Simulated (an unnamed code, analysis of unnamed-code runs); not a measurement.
# V_B (−2) in a 64-atom cell of BP (F-43m)

Wanted: the geometry of V_B at charge −2 in BP (F-43m), and the states that it brings. We take a cell of 64 host atoms with 1 B taken out.

Program: the unnamed code. Level of theory: plane-wave PAW DFT, r2SCAN; relaxation and single points of a defect supercell at fixed charge in a uniform background. Results are calculated unless marked as measured.

In doubt: warnings of the run leave room for a lower electronic state, so energies may not be the lowest and differences between runs may mislead.

## Step 1: The starting structure

The cell holds 63 atoms: 31 B and 32 P. Its edges and angles: a = 9.073 Å, b = 9.073 Å, c = 9.073 Å, α = 90.0°, β = 90.0°, γ = 90.0°. It derives from BP (space group F-43m). Nearest the centre at fractional (0.500, 0.500, 0.500): P8 at 1.96 Å, P31 at 1.96 Å, P53 at 1.96 Å, P46 at 1.96 Å, B58 at 3.21 Å, B59 at 3.21 Å, B57 at 3.21 Å, B19 at 3.21 Å. The cell carries charge −2.

The host's dielectric constants go in as inputs: 9.30 for the electrons alone, 9.45 with the ions, computed on the host (DFPT, PBEsol, on the LDA cell), and a cell off the functional's own equilibrium shifts the ionic part.

The cell's shortest repeat is 9.1 Å.

The run is spin-polarised, with the moment locked to 1 μB.

## Step 2: Geometry, r2SCAN

Each atom starts 0.05 Å or so off its site in a random direction: a symmetric start keeps its symmetry, and would miss off-centre moves and Jahn–Teller distortions. Forces are taken at the zone centre alone. The cell holds 2 electrons more than the neutral one, with a uniform background that keeps it neutral on the whole. The electron count is odd, so at least one spin is unpaired; this run locks the moment at 1 μB.

The input, qm2_M1.relax_smeared/input.yaml:

```yaml
crystal:
  lattice:
    - [9.07280782, 0.0, 0.0]
    - [0.0, 0.0, -9.07280782]
    - [0.0, 9.07280782, 0.0]
  atoms:
    - { symbol: B, position: [0.0, 0.0, 0.0] }
    - { symbol: B, position: [0.0, 0.25, 0.25] }
    - { symbol: B, position: [0.25, 0.0, 0.25] }
    - { symbol: B, position: [0.25, 0.25, 0.0] }
    - { symbol: P, position: [0.125, 0.125, 0.375] }
    - { symbol: P, position: [0.125, 0.375, 0.125] }
    - { symbol: P, position: [0.375, 0.125, 0.125] }
    - { symbol: P, position: [0.375, 0.375, 0.375] }
    - { symbol: B, position: [0.0, 0.0, 0.5] }
    - { symbol: B, position: [0.0, 0.25, 0.75] }
    - { symbol: B, position: [0.25, 0.0, 0.75] }
    - { symbol: B, position: [0.25, 0.25, 0.5] }
    - { symbol: P, position: [0.125, 0.125, 0.875] }
    - { symbol: P, position: [0.125, 0.375, 0.625] }
    - { symbol: P, position: [0.375, 0.125, 0.625] }
    - { symbol: P, position: [0.375, 0.375, 0.875] }
    - { symbol: B, position: [0.0, 0.5, 0.0] }
    - { symbol: B, position: [0.0, 0.75, 0.25] }
    - { symbol: B, position: [0.25, 0.5, 0.25] }
    - { symbol: B, position: [0.25, 0.75, 0.0] }
    - { symbol: P, position: [0.125, 0.625, 0.375] }
    - { symbol: P, position: [0.125, 0.875, 0.125] }
    - { symbol: P, position: [0.375, 0.625, 0.125] }
    - { symbol: P, position: [0.375, 0.875, 0.375] }
    - { symbol: B, position: [0.0, 0.5, 0.5] }
    - { symbol: B, position: [0.0, 0.75, 0.75] }
    - { symbol: B, position: [0.25, 0.5, 0.75] }
    - { symbol: B, position: [0.25, 0.75, 0.5] }
    - { symbol: P, position: [0.125, 0.625, 0.875] }
    - { symbol: P, position: [0.125, 0.875, 0.625] }
    - { symbol: P, position: [0.375, 0.625, 0.625] }
    - { symbol: P, position: [0.375, 0.875, 0.875] }
    - { symbol: B, position: [0.5, 0.0, 0.0] }
    - { symbol: B, position: [0.5, 0.25, 0.25] }
    - { symbol: B, position: [0.75, 0.0, 0.25] }
    - { symbol: B, position: [0.75, 0.25, 0.0] }
    - { symbol: P, position: [0.625, 0.125, 0.375] }
    - { symbol: P, position: [0.625, 0.375, 0.125] }
    - { symbol: P, position: [0.875, 0.125, 0.125] }
    - { symbol: P, position: [0.875, 0.375, 0.375] }
    - { symbol: B, position: [0.5, 0.0, 0.5] }
    - { symbol: B, position: [0.5, 0.25, 0.75] }
    - { symbol: B, position: [0.75, 0.0, 0.75] }
    - { symbol: B, position: [0.75, 0.25, 0.5] }
    - { symbol: P, position: [0.625, 0.125, 0.875] }
    - { symbol: P, position: [0.625, 0.375, 0.625] }
    - { symbol: P, position: [0.875, 0.125, 0.625] }
    - { symbol: P, position: [0.875, 0.375, 0.875] }
    - { symbol: B, position: [0.5, 0.5, 0.0] }
    - { symbol: B, position: [0.5, 0.75, 0.25] }
    - { symbol: B, position: [0.75, 0.5, 0.25] }
    - { symbol: B, position: [0.75, 0.75, 0.0] }
    - { symbol: P, position: [0.625, 0.625, 0.375] }
    - { symbol: P, position: [0.625, 0.875, 0.125] }
    - { symbol: P, position: [0.875, 0.625, 0.125] }
    - { symbol: P, position: [0.875, 0.875, 0.375] }
    - { symbol: B, position: [0.5, 0.75, 0.75] }
    - { symbol: B, position: [0.75, 0.5, 0.75] }
    - { symbol: B, position: [0.75, 0.75, 0.5] }
    - { symbol: P, position: [0.625, 0.625, 0.875] }
    - { symbol: P, position: [0.625, 0.875, 0.625] }
    - { symbol: P, position: [0.875, 0.625, 0.625] }
    - { symbol: P, position: [0.875, 0.875, 0.875] }
  host:
    repeats: [2, 2, 2]
    atoms:
      - { symbol: B, position: [0.0, 0.0, 0.0] }
      - { symbol: B, position: [0.0, 0.5, 0.5] }
      # ... 6 more atoms of the perfect host
total_charge: -2
basis:
  ecutwfc: 500
  xc_grid: 2
hamiltonian:
  xc: r2scan
kpoints:
  mp_grid: { grid: [1, 1, 1] }
magnetization:
  spin_polarized: true
  initial_magnetization: 1
  spin_locking: { lock_magnetization: hard }
scf:
  occupations: { method: fermi_dirac, width: 0.01 }
  max_iter: 100
output:
  forces: true
  charged_corrections:
    epsilon: 9.3
    static_epsilon: 9.45
    defect_position: [0.5, 0.5, 0.5]
relax:
  f_tol: 0.01
  max_steps: 80
  random_displacement: { amplitude: 0.05, seed: 139 }
checkpoint:
  write: "../qm2_M1.relax_smeared.run"
  compress: false
  write_wavefunctions: true
  write_every: 100000
```

Command:

```
$ dft run input.yaml --threads 4 --pin off --max-ram 7536MiB --backend cpu --events-out ev --progress --plain --runs-dir out
```

Numbers of over 12 decimals in the logs are rounded to 6 here.

Output:

```text
[... repeated set-up lines and file paths are left out, and long positions are rounded to six places ...]
Warning: This run holds its total moment fixed (magnetization.spin_locking.lock_magnetization: hard) and mixes its density by anderson or broyden (scf.mixing.algorithm, typed or taken by auto). [...]
Engine: dft, aarch64-unknown-linux-gnu
Pseudopotentials: kind: paw
Pseudopotential: B, paw, valence charge 3, recommended cutoff 500 eV (meta_gga), B.paw
Pseudopotential: P, paw, valence charge 5, recommended cutoff 500 eV (meta_gga), P.paw
Functional definition: r2SCAN
  parameter k0 = 0.174
  parameter k1 = 0.065
  parameter a1 = 4.9479
  exchange = r2scan_x(k0 = k0, k1 = k1, a1 = a1)
  correlation = r2scan_c
Crystal: 63 atoms, lattice volume = 746.836 Å³
Basis set: ecut = 500 eV, 18949 PW (Γ), exchange–correlation on 144×144×144 points (8 copies of the dense FFT grid, shifted against one another)
Bands: 191, of which v1, the nominal top of the filled ones, is band 128 counted from 1 (127 counted from 0)
Symmetry: 1 space group operations
k-points: 1
Non-local potential: B, projectors of the file, l = 0: 2, l = 1: 2, l = 2: 1
Non-local potential: P, projectors of the file, l = 0: 2, l = 1: 2, l = 2: 2
PAW form: soft (Blöchl's): semilocal exchange-correlation on the pseudo side does not see the compensation charge
PAW frozen core: B, regenerated for the run's functional (the file was generated under x = pbe(κ = 0.804, μ = 0.219515), c = pbe(β = 0.066725))
PAW frozen core: P, regenerated for the run's functional (the file was generated under x = pbe(κ = 0.804, μ = 0.219515), c = pbe(β = 0.066725))
PAW one-centre angular grid: B, 302 points (default); XC on 160 Gauss nodes
PAW one-centre angular grid: P, 302 points (default); XC on 160 Gauss nodes
Initial density: superposition of atomic densities (chi_scale 0.1, normalization cell)
Starting moments: Σ|m| = 1 μB on 63 of 63 sites
Initial wavefunctions: pseudopotential atomic-orbital guess
Functional: x = r2scan, c = r2scan; τ floored in thin density (d = 2e-4 eV/Å³)
SCF iter   1: F=—  HF=-29157.571299 eV  |F-HF|=—  |Δ(HF+E_count)|=         —  Δρ=4.34e-2 (↑4.34e-2 ↓4.33e-2)  dr2=5.94e1  dr2_τ=1.72e0  dr2_m=3.76e-2  M=1.000 μB ∫|m|=1.007 μB  β_m=1.20  ethr=3.10e-3  ⟨swp⟩=7.0  Hψ=1942  notcnv=0  defer=52
preconditioner: auto → Resta (q_TF=auto, 2.281 Å⁻¹)  ε∞=4.5  [insulator: Δε(μ)=0.030 eV  Ē_g=11.533 eV  σ=0.010 eV  W_gap=0.64  n_scr=146 (ndim 8)  ℏωp=21.7 eV  f_vac=0.000  D(μ)=29.88/eV (n_scr^D=250)  ε∞_Penn≈4.5]
spin=Collinear: Resta preconditioning applied to the charge; magnetization (m = ρ↑ − ρ↓) channel mixes plain (no charge-response kernel on spin).
SCF iter   2: F=—  HF=-29149.392990 eV  |F-HF|=—  |Δ(HF+E_count)|=    8.18e0  Δρ=3.00e-2 (↑2.99e-2 ↓3.00e-2)  dr2=2.69e1  dr2_τ=4.81e-2  dr2_m=6.47e-3  M=1.000 μB ∫|m|=1.171 μB  β_m=1.20  ethr=3.10e-3  ⟨swp⟩=2.0  Hψ=642  notcnv=0  defer=110  κ⁻¹=1.0e0(r=1)
SCF iter   3: F=—  HF=-29145.214158 eV  |F-HF|=—  |Δ(HF+E_count)|=    4.18e0  Δρ=1.06e-2 (↑1.05e-2 ↓1.06e-2)  dr2=2.98e0  dr2_τ=1.20e-2  dr2_m=5.93e-3  M=1.000 μB ∫|m|=1.347 μB  β_m=1.20  ethr=3.10e-3  ⟨swp⟩=2.0  Hψ=544  notcnv=0  defer=110  κ⁻¹=6.0e-2(r=2)
SCF iter   4: F=—  HF=-29145.177155 eV  |F-HF|=—  |Δ(HF+E_count)|=   3.70e-2  Δρ=5.43e-3 (↑5.43e-3 ↓5.43e-3)  dr2=8.92e-1  dr2_τ=2.38e-3  dr2_m=2.07e-3  M=1.000 μB ∫|m|=1.278 μB  β_m=1.20  ethr=1.17e-3  ⟨swp⟩=3.0  Hψ=479  notcnv=0  defer=110  κ⁻¹=8.8e-3(r=3)
SCF iter   5: F=—  HF=-29145.185733 eV  |F-HF|=—  |Δ(HF+E_count)|=   8.58e-3  Δρ=4.28e-3 (↑1.48e-3 ↓4.28e-3)  dr2=5.13e-1  dr2_τ=1.27e-3  dr2_m=1.95e-2  M=1.000 μB ∫|m|=1.178 μB  β_m=1.20  ethr=3.50e-4  ⟨swp⟩=2.0  Hψ=502  notcnv=0  defer=110  κ⁻¹=1.5e-3(r=4)
SCF iter   6: F=—  HF=-29145.179703 eV  |F-HF|=—  |Δ(HF+E_count)|=   6.03e-3  Δρ=4.19e-3 (↑1.46e-3 ↓4.19e-3)  dr2=4.79e-1  dr2_τ=1.35e-3  dr2_m=1.95e-2  M=1.000 μB ∫|m|=1.188 μB  β_m=1.20  ethr=2.01e-4  ⟨swp⟩=1.0  Hψ=356  notcnv=0  defer=110  κ⁻¹=2.5e-4(r=5)
SCF iter   7: F=—  HF=-29145.179796 eV  |F-HF|=—  |Δ(HF+E_count)|=   9.26e-5  Δρ=4.24e-3 (↑1.45e-3 ↓4.24e-3)  dr2=4.87e-1  dr2_τ=1.38e-3  dr2_m=2.02e-2  M=1.000 μB ∫|m|=1.185 μB  β_m=1.20  ethr=1.88e-4  ⟨swp⟩=1.0  Hψ=272  notcnv=0  defer=110  κ⁻¹=3.0e-6(r=6)
SCF iter   8: F=—  HF=-29145.177876 eV  |F-HF|=—  |Δ(HF+E_count)|=   1.92e-3  Δρ=4.66e-3 (↑1.55e-3 ↓4.66e-3)  dr2=5.76e-1  dr2_τ=2.02e-3  dr2_m=2.66e-2  M=1.000 μB ∫|m|=1.281 μB  β_m=1.20  ethr=1.88e-4  ⟨swp⟩=2.5  Hψ=417  notcnv=0  defer=110  κ⁻¹=9.6e-7(r=7)
SCF iter   9: F=—  HF=-29145.168303 eV  |F-HF|=—  |Δ(HF+E_count)|=   9.57e-3  Δρ=5.00e-3 (↑1.56e-3 ↓5.00e-3)  dr2=6.27e-1  dr2_τ=2.78e-3  dr2_m=3.34e-2  M=1.000 μB ∫|m|=1.294 μB  β_m=1.20  ethr=1.88e-4  ⟨swp⟩=2.0  Hψ=502  notcnv=0  defer=110  κ⁻¹=8.9e-7(r=8)
SCF iter  10: F=—  HF=-29145.121753 eV  |F-HF|=—  |Δ(HF+E_count)|=   4.65e-2  Δρ=3.40e-3 (↑1.33e-3 ↓3.40e-3)  dr2=2.64e-1  dr2_τ=1.26e-3  dr2_m=1.61e-2  M=1.000 μB ∫|m|=1.600 μB  β_m=1.20  ethr=1.88e-4  ⟨swp⟩=3.5  Hψ=555  notcnv=0  defer=110  κ⁻¹=1.1e-6(r=8)
SCF iter  11: F=—  HF=-29144.977215 eV  |F-HF|=—  |Δ(HF+E_count)|=   1.45e-1  Δρ=6.96e-3 (↑2.57e-3 ↓6.96e-3)  dr2=1.41e0  dr2_τ=4.45e-3  dr2_m=5.94e-2  M=1.000 μB ∫|m|=2.269 μB  β_m=1.20  ethr=1.03e-4  ⟨swp⟩=3.0  Hψ=645  notcnv=0  defer=110  κ⁻¹=1.1e-5(r=8)
SCF iter  12: F=—  HF=-29145.009377 eV  |F-HF|=—  |Δ(HF+E_count)|=   3.22e-2  Δρ=5.91e-3 (↑1.11e-3 ↓5.91e-3)  dr2=6.13e-1  dr2_τ=2.89e-3  dr2_m=5.84e-2  M=1.000 μB ∫|m|=1.987 μB  β_m=1.20  ethr=1.03e-4  ⟨swp⟩=2.0  Hψ=500  notcnv=0  defer=110  κ⁻¹=1.3e-5(r=8)
SCF iter  13: F=—  HF=-29145.022834 eV  |F-HF|=—  |Δ(HF+E_count)|=   1.35e-2  Δρ=5.35e-3 (↑1.05e-3 ↓5.35e-3)  dr2=4.79e-1  dr2_τ=2.38e-3  dr2_m=4.93e-2  M=1.000 μB ∫|m|=1.920 μB  β_m=1.20  ethr=1.03e-4  ⟨swp⟩=2.0  Hψ=276  notcnv=0  defer=110  κ⁻¹=1.5e-5(r=8)
SCF iter  14: F=—  HF=-29145.127217 eV  |F-HF|=—  |Δ(HF+E_count)|=   1.04e-1  Δρ=1.94e-3 (↑8.28e-4 ↓1.94e-3)  dr2=5.63e-2  dr2_τ=4.69e-4  dr2_m=9.05e-3  M=1.000 μB ∫|m|=1.425 μB  β_m=1.20  ethr=1.03e-4  ⟨swp⟩=3.5  Hψ=596  notcnv=0  defer=110  κ⁻¹=7.4e-5(r=8)
SCF iter  15: F=—  HF=-29145.143334 eV  |F-HF|=—  |Δ(HF+E_count)|=   1.61e-2  Δρ=1.48e-3 (↑8.32e-4 ↓1.48e-3)  dr2=4.56e-2  dr2_τ=3.18e-4  dr2_m=5.12e-3  M=1.000 μB ∫|m|=1.328 μB  β_m=1.20  ethr=2.21e-5  ⟨swp⟩=2.5  Hψ=680  notcnv=0  defer=110  κ⁻¹=7.4e-5(r=8)
SCF iter  16: F=—  HF=-29145.163268 eV  |F-HF|=—  |Δ(HF+E_count)|=   1.99e-2  Δρ=2.54e-3 (↑8.66e-4 ↓2.54e-3)  dr2=1.86e-1  dr2_τ=6.31e-4  dr2_m=8.24e-3  M=1.000 μB ∫|m|=1.227 μB  β_m=1.20  ethr=1.79e-5  ⟨swp⟩=5.0  Hψ=621  notcnv=0  defer=110  κ⁻¹=5.1e-5(r=8)
[...]
SCF iter   8: F=—  HF=-29146.837445 eV  |F-HF|=—  |Δ(HF+E_count)|=   6.38e-4  Δρ=5.24e-6 (↑4.14e-6 ↓5.24e-6)  dr2=5.75e-7  dr2_τ=3.49e-9  dr2_m=2.54e-8  M=1.000 μB ∫|m|=1.273 μB  β_m=1.20  ethr=1.60e-9  ⟨swp⟩=3.0  Hψ=575  notcnv=0  defer=110  κ⁻¹=2.9e-5(r=5)
SCF iter   9: F=—  HF=-29146.837445 eV  |F-HF|=—  |Δ(HF+E_count)|=   9.53e-8  Δρ=3.53e-6 (↑2.32e-6 ↓3.53e-6)  dr2=2.17e-7  dr2_τ=1.17e-9  dr2_m=1.53e-8  M=1.000 μB ∫|m|=1.273 μB  β_m=1.20  ethr=2.26e-10  ⟨swp⟩=2.5  Hψ=487  notcnv=0  defer=110  κ⁻¹=3.6e-6(r=6)
SCF iter  10: F=—  HF=-29146.837445 eV  |F-HF|=—  |Δ(HF+E_count)|=   6.80e-8  Δρ=1.84e-6 (↑1.12e-6 ↓1.84e-6)  dr2=7.16e-8  dr2_τ=4.12e-10  dr2_m=3.65e-9  M=1.000 μB ∫|m|=1.273 μB  β_m=1.20  ethr=3.92e-11  ⟨swp⟩=5.0  Hψ=1003  notcnv=0  κ⁻¹=1.2e-6(r=7)
SCF iter  11: F=—  HF=-29146.837445 eV  |F-HF|=—  |Δ(HF+E_count)|=   1.39e-8  Δρ=4.57e-7 (↑3.34e-7 ↓4.57e-7)  dr2=4.32e-9  dr2_τ=2.99e-11  dr2_m=4.08e-10  M=1.000 μB ∫|m|=1.273 μB  β_m=1.20  ethr=2.81e-11  ⟨swp⟩=4.5  Hψ=936  notcnv=0  κ⁻¹=2.5e-7(r=8)
SCF iter  12: F=-29146.837445 eV  HF=-29146.837445 eV  |F-HF|=4.69e-10  |Δ(HF+E_count)|=   2.69e-9  Δρ=2.21e-7 (↑1.57e-7 ↓2.21e-7)  dr2=1.34e-9  dr2_τ=5.47e-12  dr2_m=7.66e-11  M=1.000 μB ∫|m|=1.273 μB  ethr=1.69e-12  ⟨swp⟩=3.5  Hψ=743  notcnv=0
at 1 of the mixer's solves, the last at iteration 2, it left a direction of its history that read negative out of its fit and stepped the other way along it
SCF 11 converged in 12 iterations: F = -29146.837445 eV  dr2 = 1.34e-9
relax step  11: F+E_penalty+E_count = -29146.83744537 eV  Δ(F+E_penalty+E_count) = -7.854e-5 eV  max|allowed force component| = 6.609e-3 eV/Å  Δτ_max = 0.0026 Å  (12 SCF iters, accepted)
NSCF: frozen V_eff on 1 k-points
the band table was solved once a step of the walk had ended and its energy, with any forces and stress, was formed, with the checks that follow a solve (2068 applications of the Hamiltonian). They found nothing against the state; [...]
iter 1 solved again at ethr=1.00e-12 eV; its pass at ethr=3.10e-3 eV (dr2=1.37e-9 eV) is discarded
SCF iter   1: F=—  HF=-29146.837445 eV  |F-HF|=—  |Δ(HF+E_count)|=         —  Δρ=2.22e-7 (↑1.57e-7 ↓2.22e-7)  dr2=1.33e-9  dr2_τ=5.50e-12  dr2_m=7.80e-11  M=1.000 μB ∫|m|=1.273 μB  β_m=1.20  ethr=1.00e-12  ⟨swp⟩=2.0  Hψ=1309  notcnv=0
SCF iter   2: F=-29146.837445 eV  HF=-29146.837445 eV  |F-HF|=7.28e-10  |Δ(HF+E_count)|=  2.44e-10  Δρ=2.33e-7 (↑1.18e-7 ↓2.33e-7)  dr2=1.58e-9  dr2_τ=4.25e-12  dr2_m=6.16e-11  M=1.000 μB ∫|m|=1.273 μB  ethr=1.00e-12  ⟨swp⟩=2.5  Hψ=648  notcnv=0
SCF 12 converged in 2 iterations: F = -29146.837445 eV  dr2 = 1.58e-9
NSCF: frozen V_eff on 1 k-points
the band table was solved once a step of the walk had ended and its energy, with any forces and stress, was formed, with the checks that follow a solve (1413 applications of the Hamiltonian). They found nothing against the state; [...]
SCF converged after 2 iterations
Stability not checked: this state was not tested for a lower state beside it, because the mixer in use, unlike msr1, does not test its closes by its own steps (another_mixer; see scf.mixing.algorithm and scf.lower_state_search)
Magnetization: 1.0000 μB (128.0000 up, 127.0000 down)
Absolute magnetization: 1.2779 μB (∫|ρ↑−ρ↓|, with the PAW one-centre terms)
Spin contamination: 0.0065 ħ² per cell (⟨S²⟩ above its minimum at these occupations)
Per-site moments (μB) at R_I (Å): [(0.00304304, 0.812265), (0.00193702, 0.811076), (0.00193378, 0.811105), [... 60 left out ...]
Free energy (F): -29146.837445 eV
Harris-Foulkes:  -29146.837445 eV  (|F-HF|=7.28e-10)
Internal energy: -29146.837426 eV  (E = F + TS)
E sigma→0 (E₀):  -29146.837436 eV
Entropy (-TS):   -0.000019 eV (-0.000 meV/atom)
Fermi energy:    10.197153 (↑ 10.255427, ↓ 10.197153) eV
--- Per-component energies (eV) ---
  E_band       = 606.926886
  E_kinetic    = 3896.850434
  E_local      = -2229.169350  (includes V_loc(G=0)·N_el)
  E_nonlocal   = 1406.686426
  E_hartree    = 581.917050
  E_xc         = -2905.868948
  E_vxc        = -3450.084634  (∫ρ·V_xc dr)
  E_paw        = -20908.831503  (= ΣΔE_a)
  E_vpaw       = -338.754047  (= ΣTr[D̂ρ^β])
  E_aug_tail   = -0.000032  (compensation charges beyond the density's cutoff)
  E_vtau       = 157.563980  (kinetic-family band-sum trace: ∫τ·v_τ [+ j·A + Jᵃ·Aᵃ] dr)
  E_ewald      = -8984.942851
  E_core_change = -3.478653  (= ΣΔE_core)
  E_smearing   = -0.000019  (= −TS)
  E_closure    = -0.000000  (closes the sum)
  E_deformation_potential = -32.154852  (in the stress; not in F)
  Σ components = -29146.837445   (vs F -29146.837445, Δ=0.00e0)
--- Forces (eV/Å), atoms counted from 1 ---
  atom   1  B     -0.00096305    -0.00092906     0.00016006
  atom   2  B      0.00050179    -0.00031338    -0.00006406
  [... 5 atoms left out ...]
  atom   8  P      0.00173868    -0.00112638     0.00110342
  [... 3 atoms left out ...]
  atom  12  B     -0.00057833     0.00316196    -0.00326010
  [... 6 atoms left out ...]
  atom  19  B      0.00171511     0.00398812    -0.00484991
  [... 7 atoms left out ...]
  atom  27  B      0.00101576    -0.00124916     0.00474708
  atom  28  B     -0.00169420    -0.00114694     0.00123938
  [... 2 atoms left out ...]
  atom  31  P      0.00036701     0.00045102     0.00035002
  [... 12 atoms left out ...]
  atom  44  B      0.00221798     0.00283772    -0.00054292
  [... 1 atom left out ...]
  atom  46  P     -0.00553692    -0.00283572     0.00227209
  [... 3 atoms left out ...]
  atom  50  B      0.00012032     0.00051808    -0.00003093
  [... 2 atoms left out ...]
  atom  53  P     -0.00139783    -0.00178015     0.00270987
  [... 10 atoms left out ...]
  max |Σ_I F_I| component: 2.84e-3 eV/Å
--- Charged-cell corrections in eV (Makov–Payne, q = -2.000 e, ε = 9.450) ---
  F (periodic)     = -29146.837445  (uncorrected; the corrections below are reported, never added to it)
  E_corr1          = +0.953044  (monopole, q²α_M/2εL)
  F Makov-Payne    = -29145.884401  (F + E_corr1; no measured alignment; for a localised charge, not one spread in a band: unchecked)
  no potential alignment in this run, which stands beside a crystal: run the host's input off dft write-host-input, and read the two finished runs by dft place-levels (neither reads a slab, a wire or a sheet, whose cell leaves a vacuum)
--- Band table (eV) ---
  k-point 0 ↑: bands = ["-7.1865", "-5.7126", "-5.6992", "-5.6332", [... 183 left out ...] "16.0388", "16.1493", "16.1500", "16.1536"]
  k-point 0 ↓: bands = ["-7.1742", "-5.7017", "-5.6869", "-5.6209", [... 183 left out ...] "16.0742", "16.1697", "16.1699", "16.1917"]
--- Relaxed structure (11 steps of the walk, 10 accepted, 0 SCFs on fresh bases) ---
  F+E_penalty+E_count = -29146.83744537 eV   max|allowed force component| = 6.609e-3 eV/Å
  atoms:
    - { symbol: B, position: [5.382688639549893e-5, 0.000265, -0.000670] }
    - { symbol: B, position: [0.000309, 0.250399, 0.249322] }
    [... 5 atoms left out ...]
    - { symbol: P, position: [0.371664, 0.371953, 0.375892] }
    [... 3 atoms left out ...]
    - { symbol: B, position: [0.247707, 0.247924, 0.497222] }
    [... 6 atoms left out ...]
    - { symbol: B, position: [0.250126, 0.498208, 0.250733] }
    [... 7 atoms left out ...]
    - { symbol: B, position: [0.250291, 0.502241, 0.747755] }
    - { symbol: B, position: [0.247768, 0.752532, 0.501345] }
    [... 2 atoms left out ...]
    - { symbol: P, position: [0.371885, 0.628626, 0.622588] }
    [... 12 atoms left out ...]
    - { symbol: B, position: [0.752328, 0.247968, 0.501327] }
    [... 1 atom left out ...]
    - { symbol: P, position: [0.628539, 0.372076, 0.622700] }
    [... 3 atoms left out ...]
    - { symbol: B, position: [0.501900, 0.749963, 0.250944] }
    [... 2 atoms left out ...]
    - { symbol: P, position: [0.628284, 0.628510, 0.376167] }
    [... 10 atoms left out ...]
```

Elapsed: 6.5 min, on 4 threads of Arm Neoverse V1, shared host; peak memory 1.6 GiB.

(Part 1 of 2 ends here.)

[Logs are printed without paths, hosts, clocks, repeated set-up lines and the standing remarks that a program may print on its own settings, such as how far it seeks lower states.]

[Hosts, paths, dates, database ids (printed as entryN), source tags and the programs' standing remarks are cut or masked in the printed files.]

[A defect's name tells the site on which it was built; relaxed atoms can leave that site.]

[For some hosts the program warned that the k-mesh of the response run may be too coarse for force constants and the static dielectric constant; such warnings are not shown here.]
